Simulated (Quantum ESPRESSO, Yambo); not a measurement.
An input for Yambo 5.3.0 (SnS2 (P-3m1)):

```
optics
bss
bse
em1s
dipoles
rim_cut
RandQpts= 1000000
RandGvec= 1 RL
Chimod= "HARTREE"
BSKmod= "SEX"
BSEmod= "resonant"
BSSmod= "h"
BSENGexx= 30 Ry
BSENGBlk= 4 Ry
% BSEQptR
 1 | 1 |
%
% BSEBands
 31 | 38 |
%
% BEnRange
 0 | 6 | eV
%
% BDmRange
 0.1 | 0.1 | eV
%
BEnSteps= 121
% BLongDir
 1 | 0 | 0 |
%
% BndsRnXs
 1 | 70 |
%
NGsBlkXs= 4 Ry
% LongDrXs
 1 | 1 | 1 |
%
% KfnQP_E
 1.148 | 1.0 | 1.0 |
%
BSHayTrs= -0.02
```

```sh
OMP_NUM_THREADS=2 mpirun -n 8 yambo -F bse11.in -J bse11 -C bse11 > bse11.log
```

The stored states that it reads are on a 9×9×6 mesh. Symmetry: P-3m1, No. 164, trigonal system. The conventional cell has a = 3.646 Å, b = 3.646 Å, c = 5.893 Å, α = 90.00°, β = 90.00°, γ = 120.00°. Sn has 6 S at 2.52 Å nearest. Nearest to S lie 3 Sn at 2.52 Å. Farther neighbours and most contacts between anions are not listed.

Question: How long will it take on 8 MPI ranks of Arm Neoverse V2, shared host, and how much memory?

It took 22 min; on shared hardware allow 11 min to 44 min. Peak host memory was 11 GiB.

The kernel grows as the square of the matrix size, and full diagonalisation as its cube.

[Paths, hosts, dates, memory and timing lines, banners, echoed tables and standing remarks are left out of the program output.]

[Logs are printed without paths, hosts, clocks, repeated set-up lines and the standing remarks that a program may print on its own settings, such as how far it seeks lower states.]

[Runs of the session that timed out or met a known fault of the program may be left out.]

[Hosts, paths, dates, database ids (printed as entryN), source tags and the programs' standing remarks are cut or masked in the printed files.]

[This study's Quantum ESPRESSO runs used version 7.5.]
